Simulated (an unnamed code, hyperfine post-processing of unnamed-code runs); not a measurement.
# Na2MgMn2O4: isotropic lines and sites in a paramagnetic 23Na spectrum

Calculated values: DFT, PBE+U, plane-wave PAW, default files (PAW set soft_2), collinear spin, scalar-relativistic (unnamed code), contact and point-dipole shifts scaled to 320 K with Θ = 0 K (a pure Curie law); spin-only moments, above the ordering temperature.

```cif
data_structure
_symmetry_space_group_name_H-M 'P 1'
_symmetry_Int_Tables_number 1
_cell_length_a 5.4638
_cell_length_b 3.2112
_cell_length_c 6.9584
_cell_angle_alpha 90.000
_cell_angle_beta 91.393
_cell_angle_gamma 90.000
_cell_volume 122.05
loop_
_atom_site_label
_atom_site_type_symbol
_atom_site_fract_x
_atom_site_fract_y
_atom_site_fract_z
_atom_site_occupancy
Mn1 Mn 0.60030 0.50000 0.65500 1
Mn2 Mn 0.36977 0.00000 0.32166 1
Mg3 Mg 0.99912 0.00000 0.61958 1
Na4 Na 0.83446 0.50000 0.11916 1
Na5 Na 0.31753 0.00000 0.92734 1
O6 O 0.74819 0.00000 0.83210 1
O7 O 0.27819 0.50000 0.15780 1
O8 O 0.71812 0.00000 0.43353 1
O9 O 0.21765 0.50000 0.63174 1
```

23Na MAS at 7.05 T (79.4 MHz), 60 kHz, 320 K; contact and dipolar shift alone, no orbital or quadrupolar part; lines under 1.5 % of the strongest are left out. Lines of the NMR spectrum (strongest = 100):

```
position (ppm)  intensity
        -556.1        1.5
         199.2        7.3
         954.4         33
        1709.6         45
        1746.6        8.4
        2464.9         23
        2501.8         19
        3220.1        7.4
        3257.1        100
        3975.4         23
        4012.3         33
        4730.6         13
        4767.5        2.4
        5485.8        7.3
        6241.1        2.3
```

**Question.** Which lines are isotropic ones rather than spinning sidebands, and which Na atoms give them?

Sidebands are spaced by 755 ppm (the spinning rate over the resonance of 79.4 MHz). An isotropic line need not be the tallest: it is the area-weighted centre of its own family of sidebands, and the one that stays put when the rate is changed. Isotropic shifts: 3257 ppm for atom 4 (10 Mn through links of 79 to 86° (4), 92° (2), 101 to 107° (4) and 162 to 170° (4)), reduced anisotropy -1371 ppm; 2465 ppm for atom 5 (5 Mn through links of 76 to 79° (6) and 158° (2)), reduced anisotropy 3464 ppm. The families' total areas stand as 1:1; where areas are equal the match rests on the calculation.

Run time: 19 s on 4 threads of Arm Neoverse V2, shared host (unnamed code, SCF and fields at the nuclei, PBE+U, spin-polarised, Na2MgMn2O4, 9 atoms, k-mesh 4×7×4, cutoff 420 eV).

[Logs are printed without paths, hosts, clocks, repeated set-up lines and the standing remarks that a program may print on its own settings, such as how far it seeks lower states.]

[Hosts, paths, dates, database ids (printed as entryN), source tags and the programs' standing remarks are cut or masked in the printed files.]
